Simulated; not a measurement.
## SnO2 (Cassiterite, P4_2/mnm): from the cell to its phonons

Task: relax SnO2 (Cassiterite, P4_2/mnm), then find its harmonic phonons.

Main program and level: unnamed code; DFT PBE, scalar-relativistic, plane waves, PAW.

The experiments to compare with:

“Experimental TDPAC and Theoretical DFT Study of Structural, Electronic, and Hyperfine Properties in (111In-->) 111Cd-Doped SnO2 Semiconductor: Ab Initio Modeling of the Electron-Capture-Decay After-Effects Phenomenon” (2018, arxiv:1804.02786) quotes from earlier work for SnO2, rutile (undoped SnO2, earlier work): lattice constant a (a = b) 4.7374 ± 0.0001 Å [Literature value quoted as input for the supercell; measurement temperature not stated]; lattice constant c 3.1864 ± 0.0001 Å [Literature value quoted as input for the supercell; measurement temperature not stated].

For SnO2, rutile (undoped SnO2, value from earlier experiment), “Tunable Transparent Conductors Based on SnO2: Theoretical and Experimental Studies of Codoping” (2024, pmc:11656248) quotes earlier work: band gap (band gap of undoped SnO2, quoted experimental value) about 3.6 eV [Literature value quoted in passing in the theory part as a benchmark; sample form …].

Most raw output is cut from this account.

## (1) The starting structure

It takes space group P4_2/mnm (No. 136, tetragonal). Conventional cell: a = 4.738 Å, b = 4.738 Å, c = 3.187 Å, α = 90.00°, β = 90.00°, γ = 90.00°. Nearest to Sn lie 6 O at 2.05 to 2.06 Å. Nearest to O lie 3 Sn at 2.05 to 2.06 Å. Farther neighbours and most contacts between anions are not listed.

Structure file:

```cif
data_structure
_symmetry_space_group_name_H-M 'P 1'
_symmetry_Int_Tables_number 1
_cell_length_a 4.7380
_cell_length_b 4.7380
_cell_length_c 3.1865
_cell_angle_alpha 90.000
_cell_angle_beta 90.000
_cell_angle_gamma 90.000
_cell_volume 71.53
loop_
_atom_site_label
_atom_site_type_symbol
_atom_site_fract_x
_atom_site_fract_y
_atom_site_fract_z
_atom_site_occupancy
Sn1 Sn 0.00000 0.00000 0.00000 1
Sn2 Sn 0.50000 0.50000 0.50000 1
O3 O 0.30710 0.30710 0.00000 1
O4 O 0.19290 0.80710 0.50000 1
O5 O 0.69290 0.69290 0.00000 1
O6 O 0.80710 0.19290 0.50000 1
```

## (2) Rough relaxation

The start is far from rest, so a relaxation with loose tolerances brings it close first.

input.yaml reads:

```yaml
crystal:
  lattice:
    - [4.738, 0.0, 0.0]
    - [0.0, 4.738, 0.0]
    - [0.0, 0.0, 3.1865]
  atoms:
    - { symbol: Sn, position: [0.0, 0.0, 0.0] }
    - { symbol: Sn, position: [0.5, 0.5, 0.5] }
    - { symbol: O, position: [0.3071, 0.3071, 0.0] }
    - { symbol: O, position: [0.1929, 0.8071, 0.5] }
    - { symbol: O, position: [0.6929, 0.6929, 0.0] }
    - { symbol: O, position: [0.8071, 0.1929, 0.5] }
kpoints:
  mp_grid: { grid: [4, 4, 6] }
hamiltonian:
  xc: pbe
scf:
  occupations: { method: gaussian, width: 0.1 }
output:
  forces: true
  stress: true
  eigenvalues: true
relax:
  adjacent_minimum: "off"
  f_tol: 0.05
  max_steps: 80
  cell: { stress_tol: 0.5 }
```

Started as:

```sh
$ dft run input.yaml --threads 8 --pin off --max-ram 15360MiB --backend cpu --events-out ev --progress --plain --runs-dir out
```

The job ended after 2.7 s (8 threads of Arm Neoverse V2, shared host; peak memory 0.46 GiB).

Relaxation path:

```
step  energy less that of the first step (eV)  largest force component (eV/Å)  pressure (GPa)  volume (Å³)
   1                                   0.0000                          0.1943           11.07        71.53
   2                                  -0.1044                          0.0220            0.36        75.12
   3                                  -0.1041                          0.0323           -0.04        75.25
  4*                                  -0.1283                          0.0320            0.43        75.25
   5                                  -0.1280                          0.0012            0.01        75.44
  6*                                  -0.1290                          0.0014            0.02        75.44
```

Relaxation steps marked * repeat the geometry before them on a plane-wave basis chosen anew for their cell, so energy and pressure can jump there.

Forces are held to the 16 operations that the run works with; a distortion that breaks them can't arise in this run.

```
conventional cell, symmetrised  before  after  change
                         a (Å)   4.738  4.826  +1.9 %
                         b (Å)   4.738  4.826  +1.9 %
                         c (Å)   3.187  3.239  +1.6 %
              volume (Å³/atom)   11.92  12.57  +5.5 %
```

Final coordinates:

```xyz
6
Lattice="4.8263 0.0000 0.0000 0.0000 4.8263 0.0000 0.0000 0.0000 3.2385" Properties=species:S:1:pos:R:3 pbc="T T T"
Sn    0.0000    0.0000    0.0000
Sn    2.4132    2.4132    1.6193
O     1.4796    1.4796    0.0000
O     0.9336    3.8927    1.6193
O     3.3467    3.3467    0.0000
O     3.8927    0.9336    1.6193
```

A gap read on the k-mesh alone can miss the band edges.

Numbers from this step:

```
pressure           : 0.02247 GPa
volume per atom    : 12.57 Å³
gap on the k-mesh  : 0.6820 eV
direct gap on mesh : 0.6820 eV
```

In this step the volume went from 11.92 to 12.57 Å³/atom.

## (3) Bringing the structure to rest

Harmonic phonons are second derivatives at a point where the forces vanish, and they are wanted at zero stress, so atoms and cell are relaxed first.

input.yaml reads:

```yaml
crystal:
  lattice:
    - [4.8263024849, 0.0, 0.0]
    - [0.0, 4.8263024849, 0.0]
    - [0.0, 0.0, 3.2385456188]
  atoms:
    - { symbol: Sn, position: [0.0, 0.0, 0.0] }
    - { symbol: Sn, position: [0.5, 0.5, 0.5] }
    - { symbol: O, position: [0.3065654538, 0.3065654538, 0.0] }
    - { symbol: O, position: [0.1934345462, 0.8065654538, 0.5] }
    - { symbol: O, position: [0.6934345462, 0.6934345462, 0.0] }
    - { symbol: O, position: [0.8065654538, 0.1934345462, 0.5] }
kpoints:
  mp_grid: { grid: [6, 6, 8] }
hamiltonian:
  xc: pbe
scf:
  occupations: { method: gaussian, width: 0.02 }
output:
  forces: true
  stress: true
  eigenvalues: true
  write_density: true
  write_potential: true
  elf: true
  volumetric_format: npy
relax:
  adjacent_minimum: "off"
  f_tol: 0.005
  max_steps: 80
  cell: { stress_tol: 0.05 }
```

It took 2.8 s on 8 threads; peak memory 0.51 GiB.

Little changed from the start: no atom moved by 0.005 Å and no cell edge by 0.1 %.

This step gave:

```yaml
pressure: 0.003137 GPa
gap_on_the_k_mesh: 0.6802 eV
volume_per_atom: 12.58 Å³
direct_gap_on_mesh: 0.6802 eV
```

Valence density in the ab plane at fractional z = 0.000, with atoms of Sn and O within 0.2 Å of it. It is the smooth field of the valence electrons, not physical close to the nuclei.

Ten steps, logarithmic in the rise over the least value, from '_' (0 e/Å³) to '@' (15 e/Å³), each cell a mean:
```
@@##==..__________....--**%%
**++--..______..::------==++
::::..________::++****++--::
____________..--**%%%%**--..
____________..--++####++--..
______........::--++++--..__
____..------::....::::..____
__..--++****==::..__________
__::==##%%##++::____________
..::==**%%##==::________....
==----==++==::..______..::==
%%**==::::....________::++##
@@%%++::..__________..--**@@
```
Columns run along a (4.8 Å), rows up along b (4.8 Å). Atoms in or near the plane, at fractional coordinates: Sn at (0.00, 0.00), O at (0.31, 0.31), O at (0.69, 0.69).

ELF in the ab plane at fractional z = 0.000, with atoms of Sn and O within 0.2 Å of it. It is the smooth field of the valence electrons, not physical close to the nuclei.

Ten even steps from '_' (0.00) to '@' (0.84), each cell a mean:
```
____::..______..::--::::..__
..::::..____..==%%%%%%==::..
::....______::##@@@@@@%%++::
..__________--%%@@++**@@%%--
____________::**%%##%%@@%%--
____..::--....::**%%@@@@**..
__::**%%%%**--..::==++==::__
__++@@@@%%%%##::__....______
..++@@%%==##@@++..__________
..==%%@@**@@@@**..______....
::::==%%@@@@%%==______..::::
__..::--****==..____..::::..
____::......________..::..__
```
Columns run along a (4.8 Å), rows up along b (4.8 Å). Atoms in or near the plane, at fractional coordinates: Sn at (0.00, 0.00), O at (0.31, 0.31), O at (0.69, 0.69).

Electrostatic potential energy in the ab plane at fractional z = 0.000, with atoms of Sn and O within 0.2 Å of it. With pseudopotentials it is smooth inside the atoms' cores, unlike the true potential.

Ten even steps from '_' (-34 eV) to '@' (29 eV), each cell a mean:
```
@@##==++############**==++@@
++====**##########****++====
==++**##########++::..==++++
****##########**::____::****
##############**--____--####
##############****==++**####
########********############
######==..--**##############
####++..____==##############
****++..__..++##########****
====++++==++##########**++==
%%++==**############**++==##
@@%%==++############**==++@@
```
Columns run along a (4.8 Å; values clipped at the 3rd and 97th percentile), rows up along b (4.8 Å). Atoms in or near the plane, at fractional coordinates: Sn at (0.00, 0.00), O at (0.31, 0.31), O at (0.69, 0.69).

In this step the volume went from 12.57 to 12.58 Å³/atom.

## (4) Relaxing to small forces for the phonons

Phonons need a cell at rest on their own settings, so the relaxation is repeated with tight tolerances on forces and stress, using the mesh and the filling of the phonon run that follows.

input.yaml reads:

```yaml
crystal:
  lattice:
    - [4.8274195411, 0.0, 0.0]
    - [0.0, 4.8274195411, 0.0]
    - [0.0, 0.0, 3.2380692313]
  atoms:
    - { symbol: Sn, position: [0.0, 0.0, 0.0] }
    - { symbol: Sn, position: [0.5, 0.5, 0.5] }
    - { symbol: O, position: [0.3065442693, 0.3065442693, 0.0] }
    - { symbol: O, position: [0.1934557307, 0.8065442693, 0.5] }
    - { symbol: O, position: [0.6934557307, 0.6934557307, 0.0] }
    - { symbol: O, position: [0.8065442693, 0.1934557307, 0.5] }
kpoints:
  mp_grid: { grid: [6, 6, 8] }
hamiltonian:
  xc: pbe
scf:
  occupations: { method: fixed }
output:
  forces: true
  stress: true
  eigenvalues: true
relax:
  adjacent_minimum: "off"
  f_tol: 0.001
  max_steps: 60
  cell: { stress_tol: 0.01 }
```

Run time: 5.2 s. Hardware: 8 threads; peak memory 0.51 GiB; 36 s of CPU time.

Little changed from the start: no atom moved by 0.005 Å and no cell edge by 0.1 %.

This step gave:

```
pressure : 3.57e-4 GPa
```

The largest force component left is 0.81 meV/Å and the pressure is 0.000 GPa, within the tolerances set. The cell now holds 12.58 Å³/atom.

## (5) Zone-centre response

The zone centre is the only wavevector solved here; it holds the modes that light can see, as far as symmetry allows. The response to a homogeneous field gives the Born charges and the dielectric tensor.

input.yaml reads:

```yaml
crystal:
  lattice:
    - [4.8273977879, 0.0, 0.0]
    - [0.0, 4.8273977879, 0.0]
    - [0.0, 0.0, 3.238212626]
  atoms:
    - { symbol: Sn, position: [0.0, 0.0, 0.0] }
    - { symbol: Sn, position: [0.5, 0.5, 0.5] }
    - { symbol: O, position: [0.3065711039, 0.3065711039, 0.0] }
    - { symbol: O, position: [0.1934288961, 0.8065711039, 0.5] }
    - { symbol: O, position: [0.6934288961, 0.6934288961, 0.0] }
    - { symbol: O, position: [0.8065711039, 0.1934288961, 0.5] }
kpoints:
  mp_grid: { grid: [6, 6, 8] }
hamiltonian:
  xc: pbe
scf:
  occupations: { method: fixed }
output:
  eigenvalues: true
phonons:
  method: dfpt
  dielectric: true
  rigid_motions: translations
```

Wall time 45 s (8 threads); peak memory 1.8 GiB.

Numbers from this step:

```
sum-rule residual before enforcement                    : 2.70e-5 eV/Å²
miss of the charge sum rule                             : 0.007708 e
estimated error of the dielectric tensor                : 0.02070
estimated error of the Born charges                     : 0.03445 e
point group                                             : 4/mmm
highest optical mode at the zone centre (no LO-TO term) : 706.1 cm⁻¹
lowest optical zone-centre mode                         : 110.1 cm⁻¹
mean high-frequency dielectric constant                 : 4.849
largest Born charge (third of the trace)                : 4.301 e
mean static dielectric constant                         : 12.98
top of the zone-centre spectrum with the field          : 706.1 cm⁻¹
```

Without the LO-TO term. Patterns of degenerate modes are one choice out of their space. Modes at Γ, with each element's share of the kinetic energy:

```
mode  frequency (cm⁻¹)  symmetry  Sn %  O %
   1               0.0  acoustic    79   21
   2               0.0  acoustic    79   21
   3               0.0  acoustic    79   21
   4             110.1       B1g     0  100
   5             141.0       B1u    92    8
   6             219.9        Eu    20   80
   7             219.9        Eu    20   80
   8             260.3        Eu    93    7
   9             260.3        Eu    93    7
  10             340.4       A2g     0  100
  11             429.6       A2u    21   79
  12             437.1        Eg     0  100
  13             437.1        Eg     0  100
  14             526.2       B1u     8   92
  15             547.7        Eu     8   92
  16             547.7        Eu     8   92
  17             583.3       A1g     0  100
  18             706.1       B2g     0  100
```

Displacements in mode 4 (110.1 cm⁻¹), the largest set to 1:
```
Sn1  0.00  0.00  0.00
Sn2  0.00  0.00  0.00
O3  -1.00  1.00  0.00
O4   1.00  1.00  0.00
O5   1.00 -1.00  0.00
O6  -1.00 -1.00  0.00
```

Displacements in mode 14 (526.2 cm⁻¹), the largest set to 1:
```
Sn1  0.00  0.00 -0.15
Sn2  0.00  0.00  0.15
O3   0.00  0.00 -1.00
O4   0.00  0.00  1.00
O5   0.00  0.00 -1.00
O6   0.00  0.00  1.00
```

Optical modes at the zone centre, without and with the macroscopic field of the longitudinal modes; each column is sorted by frequency, so a row need not hold one and the same mode. Modes with and without the field, by row:

```
rank among optical modes  no field (cm⁻¹)  q along (1, 0, 0) (cm⁻¹)  q along (0, 0, 1) (cm⁻¹)
                       1            110.1                     110.1                     110.1
                       2              141                       141                       141
                       3            219.9                     219.9                     219.9
                       4            219.9                     248.4                     219.9
                       5            260.3                     260.3                     260.3
                       6            260.3                     318.1                     260.3
                       7            340.4                     340.4                     340.4
                       8            429.6                     429.6                     437.1
                       9            437.1                     437.1                     437.1
                      10            437.1                     437.1                     526.2
                      11            526.2                     526.2                     547.7
                      12            547.7                     547.7                     547.7
                      13            547.7                     583.3                     583.3
                      14            583.3                     681.1                       632
                      15            706.1                     706.1                     706.1
```

Born charge (rows field, columns displacement) (e), principal values of the symmetric part by kind of site:

```
atom  atoms with these values    low  middle   high   mean
 Sn1                        2   3.62    4.57   4.71   4.30
  O3                        4  -2.87   -2.29  -1.29  -2.15
```

In full for O3:

```
-2.08 -0.79  0.00
-0.79 -2.08  0.00
 0.00  0.00 -2.29
```

High-frequency dielectric tensor:

```
4.76 0.00 0.00
0.00 4.76 0.00
0.00 0.00 5.04
```

Static dielectric tensor (ions relaxed, fixed cell):

```
14.03  0.00  0.00
 0.00 14.03  0.00
 0.00  0.00 10.90
```

Transverse modes. Lines of the infrared spectrum (strongest = 100):

```
position (cm⁻¹)  label  relative intensity
            110    B1g                 0.0
            141    B1u                 0.0
            220     Eu                  45
            260     Eu                  13
            340    A2g                 0.0
            430    A2u                  86
            437     Eg                 0.0
            526    B1u                 0.0
            548     Eu                 100
            583    A1g                 0.0
            706    B2g                 0.0
```

Before it was imposed, the acoustic sum rule was missed by 2.7e-5 eV/Å² and the charge sum rule by 0.0077 e. Small misses are needed for a sound result but don't prove that mesh and cutoff are converged. The lowest optical mode is real, 110 cm⁻¹.

The log warns of the k mesh: “the force constants stand on the 6×6×8 k-mesh, whose period is 10.59 times the interband length at k = (0.0000, 0.0000, 0.0000), direct gap 0.680 eV, under 14: take them and everything formed from them as unconverged”.

## (6) Summary of results

| Item | Value |
| --- | --- |
| space group after relaxation (within 0.01 Å) | P4_2/mnm |
| volume per atom | 12.6 Å³ |
| gap on the k-mesh | 0.680 eV |
| highest optical mode at the zone centre (no LO-TO term) | 706 cm⁻¹ |
| top of the zone-centre spectrum with the field | 706 cm⁻¹ |
| lowest optical zone-centre mode | 110 cm⁻¹ |
| mean high-frequency dielectric constant | 4.85 |
| mean static dielectric constant | 13.0 |
| largest Born charge (third of the trace) | 4.30 e |
| imaginary modes at Γ (the only wavevector solved) | none |

The structure is stable against zone-centre distortions, since no mode there is imaginary; other wavevectors were not solved, so zone-boundary instabilities are untested. Without the field, the optical modes at Γ span 110 to 706 cm⁻¹. No dispersion was computed. The highest mode in this list at Γ, 706.1 cm⁻¹, is mostly motion of O (100 % of the kinetic energy). The macroscopic field leaves the top of the zone-centre spectrum where it is. Lattice motion raises the mean dielectric constant from 4.849 to 12.98. The strongest infrared line is at 548 cm⁻¹. With the field response the log warns that the k mesh is coarse for the force constants too, so the frequencies may not be converged. Spin-orbit coupling is left out, which can matter for the heavy elements here. These are harmonic frequencies at zero temperature: anharmonic shifts, linewidths and thermal expansion are left out.

Computed beside measured:

| quantity | measured | PBE, PAW |
| --- | --- | --- |
| lattice constant a (Å) | 4.7374 | 4.827 (+1.9 %) |
| lattice constant c (Å) | 3.1864 | 3.238 (+1.6 %) |
| band gap (least gap) (eV) | 3.6 | 0.68 (-2.92 eV) |

Measured values from arxiv:1804.02786 (2018) and pmc:11656248 (2024).

Verdict: The lattice constant a is off by +1.9 %: a clear miss. The lattice constant c is off by +1.6 %: fair agreement. The band gap is off by -2.92 eV. Local and semilocal functionals usually give gaps below the measured ones. Spin-orbit coupling, left out here, can change the gap with such heavy elements. Zero-point and thermal motion shift the measured gap. The grades are ours: good and fair within 0.7 and 1.5 % for the lattice constant a and 0.8 and 2 % for the lattice constant c. Zero-point motion and thermal expansion are not in the computed lattice constants. As a rule both would widen the computed cell, so the excess over experiment is if anything larger than shown.

[Logs are printed without paths, hosts, clocks, repeated set-up lines and the standing remarks that a program may print on its own settings, such as how far it seeks lower states.]

[Hosts, paths, dates, database ids (printed as entryN), source tags and the programs' standing remarks are cut or masked in the printed files.]
